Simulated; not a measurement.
## Meshes and cutoff for the phonons of AgBr (Fm-3m)

Aim: how dense must the meshes and how high the cutoff be for the phonons of AgBr (Fm-3m)?

Main program and level: unnamed code; DFT PBE, scalar-relativistic, plane waves, PAW; PAW set soft_1.

The database entry behind the starting cell differs from later determinations by our own check (about 0.6 % short of the room-temperature cell), so it need not match the best structure at ambient conditions.

## Step 1: Starting point

It takes space group Fm-3m (No. 225, cubic). Conventional cell: a = 5.844 Å, b = 5.844 Å, c = 5.844 Å, α = 90.00°, β = 90.00°, γ = 90.00°. Nearest to Ag lie 6 Br at 2.92 Å. Nearest to Br lie 6 Ag at 2.92 Å. Farther neighbours and most contacts between anions are not listed.

## Step 2: Tight relaxation

Phonons need a cell at rest on their own settings, so the relaxation is repeated with tight tolerances on forces and stress, using the mesh and the filling of the phonon run that follows.

input.yaml reads:

```yaml
crystal:
  lattice:
    - [0.0, 2.9219769137, 2.9219769137]
    - [2.9219769137, 0.0, 2.9219769137]
    - [2.9219769137, 2.9219769137, 0.0]
  atoms:
    - { symbol: Ag, position: [0.0, 0.0, 0.0] }
    - { symbol: Br, position: [0.5, 0.5, 0.5] }
kpoints:
  mp_grid: { grid: [8, 8, 8] }
hamiltonian:
  xc: pbe
  pseudopotentials: { kind: paw, paw: { folder: soft_1 } }
scf:
  occupations: { method: fixed }
output:
  forces: true
  stress: true
  eigenvalues: true
  write_density: true
  write_potential: true
  elf: true
  volumetric_format: npy
relax:
  adjacent_minimum: "off"
  f_tol: 0.001
  max_steps: 60
  cell: { stress_tol: 0.01 }
```

Launch:

```
$ dft run input.yaml --threads 4 --pin off --max-ram 10240MiB --backend cpu --events-out ev --progress --plain --runs-dir out
```

Numbers of over 12 decimals in the logs are rounded to 6 here.

The log of the run:

```text
Engine: dft, aarch64-unknown-linux-gnu
Pseudopotentials: kind: paw
Pseudopotential: Ag, paw, valence charge 19, recommended cutoff 420 eV (normal), soft_1/Ag.paw
Pseudopotential: Br, paw, valence charge 7, recommended cutoff 420 eV (normal), soft_1/Br.paw
Functional definition: PBE
  parameter kappa = 0.804
  parameter beta = 0.066725
  exchange = pbe_x(kappa = kappa, mu = beta*pi^2/3)
[...]
--- Relaxed structure (2 steps of the walk, 2 accepted, 1 SCFs on fresh bases) ---
  F+E_penalty+E_count = -10374.44079489 eV   max|allowed force component| = 2.827e-30 eV/Å   (the final SCF, on the basis selected at the relaxed cell)
  cell:  # Å, volume = 49.8353 Å³
    - [0, 2.920804, 2.920804]
    - [2.920804, 0.0, 2.920804]
    - [2.920804, 2.920804, 0]
  atoms:
    - { symbol: Ag, position: [0, 0, 0] }
    - { symbol: Br, position: [0.5, 0.5, 0.5] }
[key lines of the parts left out:]
SCF converged after 5 iterations
Free energy (F): -10374.440795 eV
Fermi energy:    7.321575 eV
P = ⅓ Tr σ = 0.0017 GPa (0.017 kbar)
```

The job ended after 1.6 s (4 threads of Arm Neoverse V1, shared host; peak memory 0.33 GiB).

Little changed from the start: no atom moved by 0.005 Å and no cell edge by 0.1 %.

Numbers from this step:

```yaml
pressure: 0.001662 GPa
gap_on_the_k_mesh: 0.6878 eV
volume_per_atom: 24.92 Å³
direct_gap_on_mesh: 2.436 eV
```

Valence density in the ac plane of the conventional cell at fractional y = 0.000, with atoms of Ag and Br within 0.2 Å of it. It is the smooth field of the valence electrons, not physical close to the nuclei.

Values in e/Å³, 16 rows by 16 columns, each cell a mean:
```
16  7  2  0  0  1  1  1  0  1  1  0  0  1  4 12
 5  2  1  0  0  0  1  1  1  1  1  0  0  0  1  4
 1  0  0  0  0  0  0  1  1  0  0  0  0  0  0  1
 0  0  0  0  0  0  0  0  0  0  0  0  0  0  0  0
 0  0  0  0  0  0  0  0  0  0  0  0  0  0  0  0
 1  1  0  0  0  0  1  2  2  1  0  0  0  0  1  1
 1  1  1  0  0  0  2  7  9  4  1  0  0  0  1  1
 0  1  1  0  0  1  5 16 19  9  2  0  0  1  1  0
 0  1  1  0  0  1  4 12 16  7  2  0  0  1  1  1
 1  1  1  0  0  0  1  4  5  2  1  0  0  0  1  1
 1  0  0  0  0  0  0  1  1  0  0  0  0  0  0  1
 0  0  0  0  0  0  0  0  0  0  0  0  0  0  0  0
 0  0  0  0  0  0  0  0  0  0  0  0  0  0  0  0
 2  1  0  0  0  0  1  1  1  1  0  0  0  0  1  2
 9  4  1  0  0  0  1  1  1  1  1  0  0  0  2  7
19  9  2  0  0  1  1  0  0  1  1  0  0  1  5 16
```
Columns run along a (5.8 Å), rows up along c (5.8 Å), edges of the conventional cell, whose origin can differ from the input's. Atoms in or near the plane, at fractional coordinates: Ag at (0.00, 0.00), Ag at (0.50, 0.50), Br at (0.50, 0.00), Br at (0.00, 0.50).

Electrostatic potential energy in the ac plane of the conventional cell at fractional y = 0.000, with atoms of Ag and Br within 0.2 Å of it. With pseudopotentials it is smooth inside the atoms' cores, unlike the true potential.

Ten even steps from '_' (-58 eV) to '@' (12 eV), each cell a mean:
```
##++**@@@@%%==____::**@@@@%%++**
++**%%@@@@@@##==--++%%@@@@@@##++
##%%@@@@@@@@@@%%%%%%@@@@@@@@@@%%
@@@@@@@@@@@@@@@@@@@@@@@@@@@@@@@@
@@@@@@@@@@@@@@@@@@@@@@@@@@@@@@@@
**##@@@@@@@@%%****##@@@@@@@@%%**
..--##@@@@%%**++**++##@@@@%%++::
__..**@@@@##++##%%****@@@@%%--__
__::**@@@@%%++**##++**@@@@%%==__
--++%%@@@@@@##++++**%%@@@@@@##==
%%%%@@@@@@@@@@%%##%%@@@@@@@@@@%%
@@@@@@@@@@@@@@@@@@@@@@@@@@@@@@@@
@@@@@@@@@@@@@@@@@@@@@@@@@@@@@@@@
**##@@@@@@@@%%****##@@@@@@@@%%**
**++##@@@@%%++::..--##@@@@%%**++
%%****@@@@%%--____..**@@@@##++##
```
Columns run along a (5.8 Å; values clipped at the 3rd and 97th percentile), rows up along c (5.8 Å), edges of the conventional cell, whose origin can differ from the input's. Atoms in or near the plane, at fractional coordinates: Ag at (0.00, 0.00), Ag at (0.50, 0.50), Br at (0.50, 0.00), Br at (0.00, 0.50).

ELF in the ac plane of the conventional cell at fractional y = 0.000, with atoms of Ag and Br within 0.2 Å of it. It is the smooth field of the valence electrons, not physical close to the nuclei.

Ten even steps from '_' (0.05) to '@' (0.85), each cell a mean:
```
##++--..--@@@@--..##@@**..::==##
++==::__::%%@@@@%%@@@@++__..--==
::..____..++%%@@@@%%**::____..::
....______..::------::________..
****==..______......______::++**
@@@@%%==____::------..__::**@@@@
++%%@@**....==++**++--..--%%@@##
__++@@**..::++##%%**--..--@@%%..
..##@@**..::==####++--..--@@@@--
%%@@@@++__..--==++==::__::%%@@@@
@@%%**::____..::::..____..++%%@@
----::________......______..::--
....______::++******==..______..
----..__::**@@@@@@@@%%==____::--
**++--..--%%@@##++%%@@**....==++
%%**--..--@@%%..__++@@**..::++##
```
Columns run along a (5.8 Å), rows up along c (5.8 Å), edges of the conventional cell, whose origin can differ from the input's. Atoms in or near the plane, at fractional coordinates: Ag at (0.00, 0.00), Ag at (0.50, 0.50), Br at (0.50, 0.00), Br at (0.00, 0.50).

The forces vanish by symmetry and the pressure is 0.002 GPa, within the tolerances set. The cell now holds 24.92 Å³/atom.

## Step 3: The dispersion

Stability and thermal properties need the whole zone. Linear response on a 4×4×4 q mesh gives force constants as far as a supercell of that size would, and the tensors from the zone-centre run are typed in so that the long-range dipole term is interpolated apart.

input.yaml reads:

```yaml
crystal:
  lattice:
    - [0.0, 2.9208040502, 2.9208040502]
    - [2.9208040502, 0.0, 2.9208040502]
    - [2.9208040502, 2.9208040502, 0.0]
  atoms:
    - { symbol: Ag, position: [0.0, 0.0, 0.0] }
    - { symbol: Br, position: [0.5, 0.5, 0.5] }
kpoints:
  mp_grid: { grid: [8, 8, 8] }
hamiltonian:
  xc: pbe
  pseudopotentials: { kind: paw, paw: { folder: soft_1 } }
scf:
  occupations: { method: fixed }
output:
  eigenvalues: true
phonons:
  method: dfpt
  qmesh: [4, 4, 4]
  temperatures: { t_max: 1000, t_step: 50 }
  qpath:
    path:
      - [[0.0, 0.0, 0.0], [0.5, 0.0, 0.5], [0.625, 0.25, 0.625]]
      - [[0.375, 0.375, 0.75], [0.0, 0.0, 0.0], [0.5, 0.5, 0.5], [0.5, 0.25, 0.75], [0.5, 0.0, 0.5]]
    npoints: 10
  non_analytic_term:
    high_frequency_dielectric_tensor: [[5.9216, 0.0, 0.0], [0.0, 5.9216, 0.0], [0.0, 0.0, 5.9216]]
    born_effective_charges:
      - { species: Ag, tensor: [[1.5449, 0.0, 0.0], [0.0, 1.5449, 0.0], [0.0, 0.0, 1.5449]] }
      - { species: Br, tensor: [[-1.5449, 0.0, 0.0], [0.0, -1.5449, 0.0], [0.0, 0.0, -1.5449]] }
    source: "zone-centre run at this cell"
```

The log of the run:

```text
[...]
Crystal: 2 atoms, lattice volume = 49.835 Å³
Basis set: ecut = 420 eV, 941 PW (Γ), exchange–correlation on 60×60×60 points (8 copies of the dense FFT grid, shifted against one another)
Bands: 17, of which v1, the nominal top of the filled ones, is band 13 counted from 1 (12 counted from 0)
Symmetry: 48 space group operations
k-points: 29 of 512
[...]
SCF iter   1: F=—  HF=-10374.829746 eV  |F-HF|=—  |Δ(HF+E_count)|=         —  Δρ=4.35e-2  dr2=1.21e0  ethr=3.10e-3  ⟨swp⟩=4.2  Hψ=1909  notcnv=0  defer=17
[...]
SCF iter  10: F=-10374.440795 eV  HF=-10374.440795 eV  |F-HF|=1.82e-12  |Δ(HF+E_count)|=  1.06e-10  Δρ=8.18e-8  dr2=2.01e-12  ethr=1.00e-12  ⟨swp⟩=6.9  Hψ=2658  notcnv=0
SCF 1 converged in 10 iterations: F = -10374.440795 eV  dr2 = 2.01e-12
[...]
NSCF: frozen V_eff on 29 k-points
[...]
DFPT response loops at q = (0, 0, 0) (fractional): preconditioner auto → none (the input reference at scf.mixing.eps_inf says where Resta's filter doesn't serve); β = 0.50; Broyden in place of MSR1
[...]
SCF converged after 10 iterations
Free energy (F): -10374.440795 eV
[...]
Internal energy: -10374.440795 eV  (E = F + TS)
E sigma→0 (E₀):  -10374.440795 eV
Fermi energy:    7.321574 eV
[...]
--- Band table (eV; the first three rows and the last of 29) ---
  k-point 0: bands = [... 9 lower, 4.7372, 5.5737, 5.5737, 5.5737, 8.0093, 17.2577, 17.2577, 17.2577]
  k-point 1: bands = [... 9 lower, 4.7748, 5.2247, 5.9949, 5.9949, 8.8190, 15.9370, 16.8591, 16.8591]
  k-point 2: bands = [... 9 lower, 4.8679, 5.1800, 6.6274, 6.6274, 10.1442, 14.4791, 15.5719, 15.5719]
  k-point 28: bands = [... 9 lower, 5.0970, 5.2032, 5.2032, 5.9324, 11.0349, 14.4535, 14.9869, 14.9869]
--- Phonons (Γ-DFPT): 2 representative perturbations + reference (Σ response iterations 6) ---
  ASR residual: 5.101e-5 → 0.000e0 eV/Å²; symmetrization residual: 6.992e-6 eV/Å²
  ASR residual per site (eV/Å²): 5.10e-5 1.97e-5
  Γ frequencies (cm⁻¹): 0.00 0.00 0.00 67.64 67.64 67.64
--- Phonons (arbitrary-q DFPT): 8 irreducible q on the 4×4×4 mesh ---
  q = [0.0000, 0.0000, 0.0000] (star 1, of the zone-centre solve; hermiticity 1.81e-5, symmetrization 1.81e-11): -0.00 -0.00 -0.00 67.64 67.64 67.64
  q = [0.0000, 0.0000, 0.2500] (star 8, 2 solved perturbations on 288 of 512 k-point pairs; hermiticity 4.30e-6, symmetrization 7.54e-12): 24.18 24.18 59.91 59.91 62.12 118.09
[...]
q = [0.0000, 0.2500, 0.2500] (star 6, 4 solved perturbations in 528 linear systems a pass and spin channel, the states on 164 of 512 k-point pairs; hermiticity 4.26e-6, symmetrization 1.34e-12): 24.06 24.06 68.07 80.30 80.30 99.79
[...]
sum rule: each row above includes the acoustic sum rule's correction from the zone centre's row sums; it moved no ω² by more than (0.36 cm⁻¹)²
  mesh force constants: q→R imaginary residual 4.53e-18; ASR residual 5.101e-5 → 0.000e0 eV/Å²; symmetrization residual 6.661e-16 eV/Å²
  interpolated dispersion: 63 rows × 6 modes
  density of states and harmonic sums: on the 20×20×20 q-mesh, interpolated from the force constants of a 4×4×4 supercell (with the dipole–dipole term of supplied tensors)
  largest difference from the sums on the solved wave vectors: F 4.35e-3 eV, S 8.35e-6 and C_V 4.01e-6 eV/K
  zero-point energy: 0.024567 eV/cell   skipped modes (ω ≤ 0): 3   left out of the sums: 6.25e-5 of the cell's modes: C_V's classical limit lies that fraction below 3 k_B per atom; for a crystal, a wire or a layer, F and S can be off by more, and a phonons.interpolated_qmesh denser along its periods is the remedy for the sampling
```

The job ended after 1.7 min (4 threads; peak memory 1.1 GiB; 6.5 min of CPU time).

The column dr2 measures how far the density is from self-consistency, as an energy; F and HF (Harris–Foulkes) agree once it is small.

This step gave:

| Item | Value |
| --- | --- |
| sum-rule residual before enforcement | 5.10e-5 eV/Å² |
| lowest frequency on the path | 0 cm⁻¹ |
| point group | m-3m |
| highest frequency on the path or at a solved wavevector | 119.2 cm⁻¹ |
| mean frequency | 66.1 cm⁻¹ |
| Debye temperature (second moment) | 134 K |
| logarithmic mean frequency | 59.2 cm⁻¹ |
| highest optical mode at the zone centre (no LO-TO term) | 67.64 cm⁻¹ |
| lowest optical zone-centre mode | 67.64 cm⁻¹ |
| lowest mode on the q mesh (acoustic modes at Γ apart) | 14.22 cm⁻¹ |
| zero-point energy per atom | 12.28 meV |
| heat capacity at 300 K | 24.70 J/(mol atoms K) |
| vibrational entropy at 300 K | 56.47 J/(mol atoms K) |

Frequencies (cm⁻¹) solved at each irreducible wavevector; negative means imaginary. Frequencies by wavevector, by row:

```
q in reciprocal lattice units  star  mode 1  mode 2  mode 3  mode 4  mode 5  mode 6
                        0 0 0     1       0       0       0    67.6    67.6    67.6
                     0 0 0.25     8    24.2    24.2    59.9    59.9    62.1   118.1
                     0 0 -0.5     4    14.2    14.2    54.6    54.6    88.8     119
                  0 0.25 0.25     6    24.1    24.1    68.1    80.3    80.3    99.8
                  0 0.25 -0.5    24    36.3    48.2    62.7    72.6    83.9   113.9
                 0 0.25 -0.25    12    22.3      34    54.9    77.4    93.2     108
                  0 -0.5 -0.5     3    30.6    30.6    44.8    91.5    91.5   115.2
              0.25 -0.5 -0.25     6    39.4    39.4    65.6    80.9   104.3   104.3
```

Interpolated from a 4×4×4 q mesh, with the LO-TO term (at Γ the limit along the path; where Γ stands inside the path, tables give the limit on arrival). Phonon branches along the path, in cm⁻¹:

```
    point  branch 1  branch 2  branch 3  branch 4  branch 5  branch 6
        Γ         0         0         0        68        68       115
  halfway        24        24        68        80        80       100
        X        31        31        45        92        92       115
  halfway        34        41        44        87        95       114
        U        38        42        59        75       102       109
jump to K        38        42        59        75       102       109
  halfway        21        29        53        70        83       111
        Γ         0         0         0        68        68       115
  halfway        24        24        60        60        62       118
        L        14        14        55        55        89       119
  halfway        37        48        59        73        82       115
        W        39        39        66        81       104       104
  halfway        34        44        49        88        95       112
        X        31        31        45        92        92       115
```

The phonon branches as a text plot (rows in cm⁻¹):

```
    117 |*           **             *******************        **
    112 | **      ***  ****     ****                   **   ***
    107 |   *    *         *****                         * *
    102 |    ****        ** *                            ***
     97 |              **    **                         *   **
     92 |         *****                                       ***
     87 |        *     *       *                ****   *     **
     82 |      **       *       *              *    ***   ***
     77 |    **          ** **** *            *          *
     72 |  **                   * ***        *        **
     67 |**    **          *         ******          *  ****
     62 |    **  *               *  *      **       *  *
     57 |         **     ** ***  ***         **** *****     *
     52 |                      **          *     ***         *
     47 |   *       **  *         **                 ***        *
     42 |             ******              *         *   ** *****
     37 |               *******                       ********
     32 |  *        ****    *  *    *              * *        ***
     27 |       ****         ** *        *          *
     22 |    ***                ****       ****   **
     17 | * *                  *  ****    *    ** *
     12 |  *                        *   **       *
      7 | *                          *  *
      2 |*                            **
         Γ           X  U|K            Γ         L        W     X
```

Symmetry leaves 8 wavevectors to solve. The lowest mode among them, the acoustic zeros apart, lies at q = (0, 0, -0.5) and is real, 14.2 cm⁻¹.

(Part 1 of 4 ends here.)

[Logs are printed without paths, hosts, clocks, repeated set-up lines and the standing remarks that a program may print on its own settings, such as how far it seeks lower states.]

[Hosts, paths, dates, database ids (printed as entryN), source tags and the programs' standing remarks are cut or masked in the printed files.]
